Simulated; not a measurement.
**P_Sn in SnO2 (P4_2/mnm), charge −1**

Aim: the structure, spin and electronic states of P_Sn in SnO2 (P4_2/mnm) with charge −1. The model is a cell of 72 host atoms with 1 Sn taken out and 1 P put in.

Program: an electronic-structure code. Level of theory: plane-wave PAW DFT, r2SCAN; relaxation and single points of a defect supercell at fixed charge in a uniform background. Results are calculated unless marked as measured.

### Step 1. The structure

The cell holds 72 atoms: 23 Sn, 48 O and 1 P. Its edges and angles: a = 9.516 Å, b = 9.516 Å, c = 9.602 Å, α = 90.0°, β = 90.0°, γ = 90.0°. It derives from SnO2 (space group P4_2/mnm). Nearest the centre at fractional (0.500, 0.500, 0.667): P68 at 0.00 Å, O71 at 2.06 Å, O18 at 2.06 Å, O28 at 2.07 Å, O45 at 2.07 Å, O34 at 2.07 Å, O51 at 2.07 Å, Sn62 at 3.20 Å. The cell carries charge −1.

The host's dielectric constants go in as inputs: (4.60, 4.60, 4.91) for the electrons alone, (13.48, 13.48, 10.42) with the ions, from a response run on this crystal (DFPT, PBEsol) at that run's own cell.

The cell's shortest repeat is 9.5 Å.

### Step 2. Relaxation, r2SCAN

Random displacements of about 0.05 Å break the site symmetry at the start, so that the relaxation can reach a distorted minimum if there is one. Forces are taken at one point at (¼, ¼, ¼). The cell holds 1 electron more than the neutral one, with a uniform background that keeps it neutral on the whole.

The input, qm1.relax/input.yaml:

```yaml
crystal:
  lattice:
    - [9.51550307, 0.0, 0.0]
    - [0.0, 9.51550307, 0.0]
    - [0.0, 0.0, 9.60204439]
  atoms:
    - { symbol: Sn, position: [0.25, 0.25, 0.16666667] }
    - { symbol: Sn, position: [0.0, 0.0, 0.0] }
    - { symbol: O, position: [0.09702862, 0.40297138, 0.16666667] }
    - { symbol: O, position: [0.40297138, 0.09702862, 0.16666667] }
    - { symbol: O, position: [0.15297138, 0.15297138, 0.0] }
    - { symbol: O, position: [0.34702862, 0.34702862, 0.0] }
    - { symbol: Sn, position: [0.25, 0.25, 0.5] }
    - { symbol: Sn, position: [0.0, 0.0, 0.33333333] }
    - { symbol: O, position: [0.09702862, 0.40297138, 0.5] }
    - { symbol: O, position: [0.40297138, 0.09702862, 0.5] }
    - { symbol: O, position: [0.15297138, 0.15297138, 0.33333333] }
    - { symbol: O, position: [0.34702862, 0.34702862, 0.33333333] }
    - { symbol: Sn, position: [0.25, 0.25, 0.83333333] }
    - { symbol: Sn, position: [0.0, 0.0, 0.66666667] }
    - { symbol: O, position: [0.09702862, 0.40297138, 0.83333333] }
    - { symbol: O, position: [0.40297138, 0.09702862, 0.83333333] }
    - { symbol: O, position: [0.15297138, 0.15297138, 0.66666667] }
    - { symbol: O, position: [0.34702862, 0.34702862, 0.66666667] }
    - { symbol: Sn, position: [0.25, 0.75, 0.16666667] }
    - { symbol: Sn, position: [0.0, 0.5, 0.0] }
    - { symbol: O, position: [0.09702862, 0.90297138, 0.16666667] }
    - { symbol: O, position: [0.40297138, 0.59702862, 0.16666667] }
    - { symbol: O, position: [0.15297138, 0.65297138, 0.0] }
    - { symbol: O, position: [0.34702862, 0.84702862, 0.0] }
    - { symbol: Sn, position: [0.25, 0.75, 0.5] }
    - { symbol: Sn, position: [0.0, 0.5, 0.33333333] }
    - { symbol: O, position: [0.09702862, 0.90297138, 0.5] }
    - { symbol: O, position: [0.40297138, 0.59702862, 0.5] }
    - { symbol: O, position: [0.15297138, 0.65297138, 0.33333333] }
    - { symbol: O, position: [0.34702862, 0.84702862, 0.33333333] }
    - { symbol: Sn, position: [0.25, 0.75, 0.83333333] }
    - { symbol: Sn, position: [0.0, 0.5, 0.66666667] }
    - { symbol: O, position: [0.09702862, 0.90297138, 0.83333333] }
    - { symbol: O, position: [0.40297138, 0.59702862, 0.83333333] }
    - { symbol: O, position: [0.15297138, 0.65297138, 0.66666667] }
    - { symbol: O, position: [0.34702862, 0.84702862, 0.66666667] }
    - { symbol: Sn, position: [0.75, 0.25, 0.16666667] }
    - { symbol: Sn, position: [0.5, 0.0, 0.0] }
    - { symbol: O, position: [0.59702862, 0.40297138, 0.16666667] }
    - { symbol: O, position: [0.90297138, 0.09702862, 0.16666667] }
    - { symbol: O, position: [0.65297138, 0.15297138, 0.0] }
    - { symbol: O, position: [0.84702862, 0.34702862, 0.0] }
    - { symbol: Sn, position: [0.75, 0.25, 0.5] }
    - { symbol: Sn, position: [0.5, 0.0, 0.33333333] }
    - { symbol: O, position: [0.59702862, 0.40297138, 0.5] }
    - { symbol: O, position: [0.90297138, 0.09702862, 0.5] }
    - { symbol: O, position: [0.65297138, 0.15297138, 0.33333333] }
    - { symbol: O, position: [0.84702862, 0.34702862, 0.33333333] }
    - { symbol: Sn, position: [0.75, 0.25, 0.83333333] }
    - { symbol: Sn, position: [0.5, 0.0, 0.66666667] }
    - { symbol: O, position: [0.59702862, 0.40297138, 0.83333333] }
    - { symbol: O, position: [0.90297138, 0.09702862, 0.83333333] }
    - { symbol: O, position: [0.65297138, 0.15297138, 0.66666667] }
    - { symbol: O, position: [0.84702862, 0.34702862, 0.66666667] }
    - { symbol: Sn, position: [0.75, 0.75, 0.16666667] }
    - { symbol: Sn, position: [0.5, 0.5, 0.0] }
    - { symbol: O, position: [0.59702862, 0.90297138, 0.16666667] }
    - { symbol: O, position: [0.90297138, 0.59702862, 0.16666667] }
    - { symbol: O, position: [0.65297138, 0.65297138, 0.0] }
    - { symbol: O, position: [0.84702862, 0.84702862, 0.0] }
    - { symbol: Sn, position: [0.75, 0.75, 0.5] }
    - { symbol: Sn, position: [0.5, 0.5, 0.33333333] }
    - { symbol: O, position: [0.59702862, 0.90297138, 0.5] }
    - { symbol: O, position: [0.90297138, 0.59702862, 0.5] }
    - { symbol: O, position: [0.65297138, 0.65297138, 0.33333333] }
    - { symbol: O, position: [0.84702862, 0.84702862, 0.33333333] }
    - { symbol: Sn, position: [0.75, 0.75, 0.83333333] }
    - { symbol: P, position: [0.5, 0.5, 0.66666667] }
    - { symbol: O, position: [0.59702862, 0.90297138, 0.83333333] }
    - { symbol: O, position: [0.90297138, 0.59702862, 0.83333333] }
    - { symbol: O, position: [0.65297138, 0.65297138, 0.66666667] }
    - { symbol: O, position: [0.84702862, 0.84702862, 0.66666667] }
  host:
    repeats: [2, 2, 3]
    atoms:
      - { symbol: Sn, position: [0.5, 0.5, 0.5] }
      - { symbol: Sn, position: [0.0, 0.0, 0.0] }
      - { symbol: O, position: [0.19405723, 0.80594277, 0.5] }
      - { symbol: O, position: [0.80594277, 0.19405723, 0.5] }
      - { symbol: O, position: [0.30594277, 0.30594277, 0.0] }
      - { symbol: O, position: [0.69405723, 0.69405723, 0.0] }
total_charge: -1
basis:
  ecutwfc: 500
  xc_grid: 2
hamiltonian:
  xc: r2scan
  pseudopotentials: { kind: paw, paw: { folder: soft_1 } }
kpoints:
  mp_grid: { grid: [1, 1, 1], shift: [0.25, 0.25, 0.25] }
scf:
  occupations: { method: fixed }
  max_iter: 100
output:
  forces: true
  charged_corrections:
    epsilon: [4.6, 4.6, 4.91]
    static_epsilon: [13.48, 13.48, 10.42]
    defect_position: [0.5, 0.5, 0.666667]
relax:
  f_tol: 0.02
  max_steps: 80
  random_displacement: { amplitude: 0.05, seed: 8391 }
checkpoint:
  write: "../qm1.relax.run"
  compress: false
  write_wavefunctions: true
  write_every: 100000
```

Started as:

```console
$ dft run input.yaml --threads 8 --pin off --max-ram 15073MiB --backend cpu --events-out ev --progress --plain --runs-dir out
```

Numbers of over 12 decimals in the logs are rounded to 6 here.

Log:

```text
[... repeated set-up lines and file paths are left out, and long positions are rounded to six places ...]
Engine: dft, aarch64-unknown-linux-gnu
Pseudopotentials: kind: paw
Pseudopotential: Sn, paw, valence charge 14, recommended cutoff 500 eV (meta_gga), soft_1/Sn.paw
Pseudopotential: O, paw, valence charge 6, recommended cutoff 500 eV (meta_gga), soft_1/O.paw
Pseudopotential: P, paw, valence charge 5, recommended cutoff 500 eV (meta_gga), soft_1/P.paw
Functional definition: r2SCAN
  parameter k0 = 0.174
  parameter k1 = 0.065
  parameter a1 = 4.9479
  exchange = r2scan_x(k0 = k0, k1 = k1, a1 = a1)
  correlation = r2scan_c
Crystal: 72 atoms, lattice volume = 869.415 Å³
Basis set: ecut = 500 eV, 22119 PW (Γ), exchange–correlation on 144×144×144 points (8 copies of the dense FFT grid, shifted against one another)
Bands: 380, of which v1, the nominal top of the filled ones, is band 308 counted from 1 (307 counted from 0)
Symmetry: 1 space group operations
k-points: 1
Non-local potential: Sn, projectors of the file, l = 0: 2, l = 1: 2, l = 2: 2, l = 3: 1
Non-local potential: O, projectors of the file, l = 0: 2, l = 1: 2, l = 2: 1
Non-local potential: P, projectors of the file, l = 0: 2, l = 1: 2, l = 2: 1
PAW form: soft (Blöchl's): semilocal exchange-correlation on the pseudo side does not see the compensation charge
PAW frozen core: Sn, regenerated for the run's functional (the file was generated under x = pbe(κ = 0.804, μ = 0.219515), c = pbe(β = 0.066725))
PAW frozen core: O, regenerated for the run's functional (the file was generated under x = pbe(κ = 0.804, μ = 0.219515), c = pbe(β = 0.066725))
PAW frozen core: P, regenerated for the run's functional (the file was generated under x = pbe(κ = 0.804, μ = 0.219515), c = pbe(β = 0.066725))
PAW one-centre angular grid: Sn, 590 points (default); XC on 160 Gauss nodes
PAW one-centre angular grid: O, 302 points (default); XC on 160 Gauss nodes
PAW one-centre angular grid: P, 302 points (default); XC on 160 Gauss nodes
Initial density: superposition of atomic densities (chi_scale 0.1, normalization cell, long waves kept (reshape's long-wave potential 0.25 eV rms))
Initial wavefunctions: pseudopotential atomic-orbital guess
Functional: x = r2scan, c = r2scan; τ floored in thin density (d = 2e-4 eV/Å³)
SCF iter   1: F=—  HF=-166938.561546 eV  |F-HF|=—  |Δ(HF+E_count)|=         —  Δρ=8.20e-2  dr2=5.56e1  dr2_τ=6.18e0  ethr=3.10e-3  ⟨swp⟩=5.0  Hψ=1234  notcnv=0  defer=69
preconditioner: auto → Resta (q_TF=auto, 2.576 Å⁻¹)  ε∞=3.2  [insulator: Δε(μ)=0.975 eV  Ē_g=20.891 eV  n_scr=250 (ndim 8)  ℏωp=31.3 eV  f_vac=0.000  ε∞_Penn≈3.2]
SCF iter   2: F=—  HF=-166933.346828 eV  |F-HF|=—  |Δ(HF+E_count)|=    5.21e0  Δρ=4.09e-2  dr2=8.16e0  dr2_τ=8.87e-1  ethr=3.10e-3  ⟨swp⟩=2.0  Hψ=607  notcnv=0  defer=69
SCF iter   3: F=—  HF=-166934.736445 eV  |F-HF|=—  |Δ(HF+E_count)|=    1.39e0  Δρ=1.87e-2  dr2=1.96e0  dr2_τ=1.65e-1  ethr=1.32e-3  ⟨swp⟩=3.0  Hψ=732  notcnv=0  defer=69
SCF iter   4: F=—  HF=-166934.981043 eV  |F-HF|=—  |Δ(HF+E_count)|=   2.45e-1  Δρ=7.18e-3  dr2=3.87e-1  dr2_τ=5.43e-2  ethr=3.18e-4  ⟨swp⟩=3.0  Hψ=491  notcnv=0  defer=70
SCF iter   5: F=—  HF=-166934.945851 eV  |F-HF|=—  |Δ(HF+E_count)|=   3.52e-2  Δρ=1.60e-3  dr2=1.36e-2  dr2_τ=1.86e-3  ethr=6.28e-5  ⟨swp⟩=3.0  Hψ=583  notcnv=0  defer=70
SCF iter   6: F=—  HF=-166934.951652 eV  |F-HF|=—  |Δ(HF+E_count)|=   5.80e-3  Δρ=5.24e-4  dr2=1.87e-3  dr2_τ=2.13e-4  ethr=2.20e-6  ⟨swp⟩=2.0  Hψ=495  notcnv=0  defer=70
SCF iter   7: F=—  HF=-166934.953056 eV  |F-HF|=—  |Δ(HF+E_count)|=   1.40e-3  Δρ=1.92e-4  dr2=2.38e-4  dr2_τ=2.65e-5  ethr=3.03e-7  ⟨swp⟩=3.0  Hψ=506  notcnv=0  defer=70
SCF iter   8: F=—  HF=-166934.953116 eV  |F-HF|=—  |Δ(HF+E_count)|=   5.97e-5  Δρ=9.31e-5  dr2=6.42e-5  dr2_τ=8.11e-6  ethr=3.87e-8  ⟨swp⟩=3.0  Hψ=529  notcnv=0  defer=70
SCF iter   9: F=-166934.953110 eV  HF=-166934.953110 eV  |F-HF|=3.94e-7  |Δ(HF+E_count)|=   6.27e-6  Δρ=1.60e-5  dr2=1.65e-6  dr2_τ=1.66e-7  ethr=1.62e-9  ⟨swp⟩=3.0  Hψ=1313  notcnv=0
SCF 1 converged in 9 iterations: F = -166934.953110 eV  dr2 = 1.65e-6
  greatest PAW one-centre occupation: 0.996 electrons in one spin orbital (limit 2), on the Sn atom at site 60 (counted from 0), in its partial waves of l = 2
relax step   1: F+E_penalty+E_count = -166934.95311008 eV  Δ(F+E_penalty+E_count) = +0.000e0 eV  max|allowed force component| = 2.049e0 eV/Å  Δτ_max = 0.0000 Å  (9 SCF iters, dr2 threshold 1.00e-5 eV, accepted)
[... the SCF cycles and remarks between the steps are left out from here to the last step ...]
relax step   2: F+E_penalty+E_count = -166936.28869067 eV  Δ(F+E_penalty+E_count) = -1.336e0 eV  max|allowed force component| = 7.969e-1 eV/Å  Δτ_max = 0.0895 Å  (7 SCF iters, dr2 threshold 1.00e-4 eV, accepted)
relax step   3: F+E_penalty+E_count = -166936.58233923 eV  Δ(F+E_penalty+E_count) = -2.936e-1 eV  max|allowed force component| = 4.698e-1 eV/Å  Δτ_max = 0.0392 Å  (6 SCF iters, dr2 threshold 3.97e-5 eV, accepted)
relax step   4: F+E_penalty+E_count = -166936.74220160 eV  Δ(F+E_penalty+E_count) = -1.599e-1 eV  max|allowed force component| = 5.026e-1 eV/Å  Δτ_max = 0.0766 Å  (6 SCF iters, dr2 threshold 3.34e-5 eV, accepted)
relax step   5: F+E_penalty+E_count = -166937.45293144 eV  Δ(F+E_penalty+E_count) = -7.107e-1 eV  max|allowed force component| = 5.223e-1 eV/Å  Δτ_max = 0.1952 Å  (7 SCF iters, dr2 threshold 8.78e-5 eV, accepted)
relax step   6: F+E_penalty+E_count = -166937.30535014 eV  Δ(F+E_penalty+E_count) = +1.476e-1 eV  max|allowed force component| = 1.333e0 eV/Å  Δτ_max = 0.1078 Å  (6 SCF iters, dr2 threshold 1.00e-4 eV, rejected (line search))
relax step   7: F+E_penalty+E_count = -166937.55621584 eV  Δ(F+E_penalty+E_count) = -1.033e-1 eV  max|allowed force component| = 2.630e-1 eV/Å  Δτ_max = 0.0539 Å  (9 SCF iters, accepted)
relax step   8: F+E_penalty+E_count = -166937.59483397 eV  Δ(F+E_penalty+E_count) = -3.862e-2 eV  max|allowed force component| = 3.461e-2 eV/Å  Δτ_max = 0.0397 Å  (5 SCF iters, dr2 threshold 1.75e-5 eV, accepted)
relax step   9: F+E_penalty+E_count = -166937.59505176 eV  Δ(F+E_penalty+E_count) = -2.178e-4 eV  max|allowed force component| = 5.274e-2 eV/Å  Δτ_max = 0.0064 Å  (7 SCF iters, accepted)
SCF iter   1: F=—  HF=-166937.594145 eV  |F-HF|=—  |Δ(HF+E_count)|=         —  Δρ=3.76e-4  dr2=7.54e-4  dr2_τ=4.52e-3  ethr=1.06e-6  ⟨swp⟩=5.0  Hψ=829  notcnv=0  defer=70
SCF iter   2: F=—  HF=-166937.594639 eV  |F-HF|=—  |Δ(HF+E_count)|=   4.94e-4  Δρ=1.88e-4  dr2=1.61e-4  dr2_τ=1.28e-5  ethr=1.22e-7  ⟨swp⟩=2.0  Hψ=719  notcnv=0  defer=70
SCF iter   3: F=—  HF=-166937.594671 eV  |F-HF|=—  |Δ(HF+E_count)|=   3.26e-5  Δρ=6.62e-5  dr2=3.30e-5  dr2_τ=4.18e-6  ethr=2.62e-8  ⟨swp⟩=2.0  Hψ=602  notcnv=0  defer=70
SCF iter   4: F=—  HF=-166937.595731 eV  |F-HF|=—  |Δ(HF+E_count)|=   1.06e-3  Δρ=2.72e-5  dr2=4.82e-6  dr2_τ=5.81e-7  ethr=5.36e-9  ⟨swp⟩=3.0  Hψ=511  notcnv=0  defer=70
SCF iter   5: F=—  HF=-166937.595732 eV  |F-HF|=—  |Δ(HF+E_count)|=   9.34e-7  Δρ=6.76e-6  dr2=3.79e-7  dr2_τ=3.38e-8  ethr=7.83e-10  ⟨swp⟩=3.0  Hψ=506  notcnv=0  defer=70
SCF iter   6: F=-166937.595732 eV  HF=-166937.595732 eV  |F-HF|=5.02e-8  |Δ(HF+E_count)|=   9.05e-8  Δρ=3.90e-6  dr2=9.94e-8  dr2_τ=1.31e-8  ethr=1.62e-11  ⟨swp⟩=6.0  Hψ=1384  notcnv=0
SCF 10 converged in 6 iterations: F = -166937.595732 eV  dr2 = 9.94e-8
relax step  10: F+E_penalty+E_count = -166937.59573168 eV  Δ(F+E_penalty+E_count) = -6.799e-4 eV  max|allowed force component| = 1.189e-2 eV/Å  Δτ_max = 0.0032 Å  (6 SCF iters, accepted)
NSCF: frozen V_eff on 1 k-points
the band table was solved once a step of the walk had ended and its energy, with any forces and stress, was formed, with the checks that follow a solve (1659 applications of the Hamiltonian). They found nothing against the state; [...]
iter 1 solved again at ethr=1.63e-11 eV; its pass at ethr=3.10e-3 eV (dr2=1.00e-7 eV) is discarded
SCF iter   1: F=—  HF=-166937.595732 eV  |F-HF|=—  |Δ(HF+E_count)|=         —  Δρ=3.90e-6  dr2=9.93e-8  dr2_τ=1.30e-8  ethr=1.63e-11  ⟨swp⟩=1.0  Hψ=1054  notcnv=0
SCF iter   2: F=-166937.595732 eV  HF=-166937.595732 eV  |F-HF|=3.99e-9  |Δ(HF+E_count)|=   6.00e-9  Δρ=1.23e-6  dr2=1.06e-8  dr2_τ=2.78e-9  ethr=1.61e-11  ⟨swp⟩=5.0  Hψ=1117  notcnv=0
SCF 11 converged in 2 iterations: F = -166937.595732 eV  dr2 = 1.06e-8
NSCF: frozen V_eff on 1 k-points
the band table was solved once a step of the walk had ended and its energy, with any forces and stress, was formed, with the checks that follow a solve (1193 applications of the Hamiltonian). They found nothing against the state; [...]
SCF converged after 2 iterations
Free energy (F): -166937.595732 eV
Harris-Foulkes:  -166937.595732 eV  (|F-HF|=3.99e-9)
Internal energy: -166937.595732 eV  (E = F + TS)
E sigma→0 (E₀):  -166937.595732 eV
Fermi energy:    11.380597 eV
--- Per-component energies (eV) ---
  E_band       = -1925.902861
  E_kinetic    = 12166.928624
  E_local      = -37566.629521  (includes V_loc(G=0)·N_el)
  E_nonlocal   = 5854.469500
  E_hartree    = 17049.019604
  E_xc         = -6122.932917
  E_vxc        = -6915.643539  (∫ρ·V_xc dr)
  E_paw        = -109674.366423  (= ΣΔE_a)
  E_vpaw       = -9997.200408  (= ΣTr[D̂ρ^β])
  E_aug_tail   = 0.014774  (compensation charges beyond the density's cutoff)
  E_vtau       = 434.117888  (kinetic-family band-sum trace: ∫τ·v_τ [+ j·A + Jᵃ·Aᵃ] dr)
  E_ewald      = -48659.387743
  E_core_change = 15.288371  (= ΣΔE_core)
  E_smearing   = -0.000000  (= −TS)
  E_closure    = -0.000000  (closes the sum)
  E_deformation_potential = -17.429433  (in the stress; not in F)
  Σ components = -166937.595732   (vs F -166937.595732, Δ=0.00e0)
--- Forces (eV/Å), atoms counted from 1 ---
  atom   1  Sn    -0.00585752    -0.00433654    -0.00467737
  atom   2  Sn    -0.00197055     0.00032663     0.00087866
  [... 15 atoms left out ...]
  atom  18  O      0.00893644     0.01037295     0.00465515
  [... 9 atoms left out ...]
  atom  28  O     -0.00080112    -0.00191552     0.00393019
  [... 5 atoms left out ...]
  atom  34  O     -0.00287223     0.00398032    -0.00319463
  [... 10 atoms left out ...]
  atom  45  O     -0.00154236    -0.00002339     0.00183778
  [... 5 atoms left out ...]
  atom  51  O      0.00155738    -0.00072614    -0.00134291
  [... 1 atom left out ...]
  atom  53  O     -0.00230439     0.00420561    -0.00507668
  [... 2 atoms left out ...]
  atom  56  Sn    -0.00083859    -0.00082978     0.01187804
  [... 5 atoms left out ...]
  atom  62  Sn     0.00360883    -0.00030902    -0.01188583
  [... 5 atoms left out ...]
  atom  68  P      0.00401931    -0.00169414     0.00344075
  [... 2 atoms left out ...]
  atom  71  O     -0.00786727    -0.00701294    -0.00395366
  [... 1 atom left out ...]
  max |Σ_I F_I| component: 9.18e-4 eV/Å
--- Charged-cell corrections in eV (Makov–Payne, q = -1.000 e, ε = [13.480, 13.480, 10.420]) ---
  F (periodic)     = -166937.595732  (uncorrected; the corrections below are reported, never added to it)
  E_corr1          = +0.171879  (monopole, q²α_M/2ε̄L, of the cell on which ε is isotropic)
  F Makov-Payne    = -166937.423852  (F + E_corr1; no measured alignment; for a localised charge, not one spread in a band: unchecked)
  no potential alignment in this run, which stands beside a crystal: run the host's input off dft write-host-input, and read the two finished runs by dft place-levels (neither reads a slab, a wire or a sheet, whose cell leaves a vacuum)
--- Band table (eV) ---
  k-point 0: bands = ["-12.9027", "-12.8411", "-12.8094", "-12.8057", [... 372 left out ...] "20.5677", "20.6345", "20.6430", "20.6833"]
--- Relaxed structure (10 steps of the walk, 9 accepted, 0 SCFs on fresh bases) ---
  F+E_penalty+E_count = -166937.59573168 eV   max|allowed force component| = 1.189e-2 eV/Å
  atoms:
    - { symbol: Sn, position: [0.248804, 0.248824, 0.166397] }
    - { symbol: Sn, position: [0.000122, 0.000155, -0.001373] }
    [... 15 atoms left out ...]
    - { symbol: O, position: [0.365601, 0.365618, 0.666663] }
    [... 9 atoms left out ...]
    - { symbol: O, position: [0.412358, 0.587559, 0.528350] }
    [... 5 atoms left out ...]
    - { symbol: O, position: [0.412677, 0.587818, 0.804321] }
    [... 10 atoms left out ...]
    - { symbol: O, position: [0.587510, 0.412379, 0.528383] }
    [... 5 atoms left out ...]
    - { symbol: O, position: [0.587808, 0.412682, 0.804333] }
    [... 1 atom left out ...]
    - { symbol: O, position: [0.654865, 0.149378, 0.666130] }
    [... 2 atoms left out ...]
    - { symbol: Sn, position: [0.500109, 0.500088, -0.006180] }
    [... 5 atoms left out ...]
    - { symbol: Sn, position: [0.500092, 0.500136, 0.338907] }
    [... 5 atoms left out ...]
    - { symbol: P, position: [0.500058, 0.500107, 0.666333] }
    [... 2 atoms left out ...]
    - { symbol: O, position: [0.634568, 0.634597, 0.666011] }
    [... 1 atom left out ...]
```

Wall time 2.5 min (8 threads of Arm Neoverse V1, shared host); peak memory 2.8 GiB; 19 min of CPU time.

Step by step:

| step | energy less that of the first step (eV) | largest force component (eV/Å) |
| --- | --- | --- |
| 1 | 0.0000 | 2.0494 |
| 2 | -1.3356 | 0.7969 |
| 3 | -1.6292 | 0.4698 |
| 4 | -1.7891 | 0.5026 |
| 5 | -2.4998 | 0.5223 |
| 6 | -2.3522 | 1.3334 |
| 7 | -2.6031 | 0.2630 |
| 8 | -2.6417 | 0.0346 |
| 9 | -2.6419 | 0.0527 |
| 10 | -2.6426 | 0.0119 |

Relaxation step 6 was tried and not accepted.

The atoms that moved most (Å, from the sites as typed, ahead of the random displacement, the mean shift of all atoms taken out):

| atom | dx | dy | dz | length |
| --- | --- | --- | --- | --- |
| O34 | 0.091 | -0.089 | -0.276 | 0.304 |
| O45 | -0.091 | 0.088 | 0.276 | 0.304 |
| O51 | -0.089 | 0.091 | -0.275 | 0.303 |
| O28 | 0.088 | -0.091 | 0.275 | 0.303 |
| O71 | -0.176 | -0.176 | -0.003 | 0.249 |
| O18 | 0.176 | 0.176 | 0.003 | 0.249 |
| O23 | 0.055 | -0.047 | -0.029 | 0.079 |
| O48 | -0.055 | 0.047 | 0.030 | 0.078 |

The largest force component ends at 0.0119 eV/Å, within the tolerance of 0.02 eV/Å. The energy fell by 2.64 eV, counted from the randomly displaced start.

Neighbours of P68 at the end:

| atom | distance (Å) |
| --- | --- |
| O34 | 1.773 |
| O45 | 1.773 |
| O28 | 1.773 |
| O51 | 1.773 |
| O18 | 1.810 |
| O71 | 1.810 |
| Sn62 | 3.144 |
| Sn56 | 3.145 |

[end of part 1 of 2]

[Logs are printed without paths, hosts, clocks, repeated set-up lines and the standing remarks that a program may print on its own settings, such as how far it seeks lower states.]

[Hosts, paths, dates, database ids (printed as entryN), source tags and the programs' standing remarks are cut or masked in the printed files.]

[A defect's name tells the site on which it was built; relaxed atoms can leave that site.]

[For some hosts the program warned that the k-mesh of the response run may be too coarse for force constants and the static dielectric constant; such warnings are not shown here.]
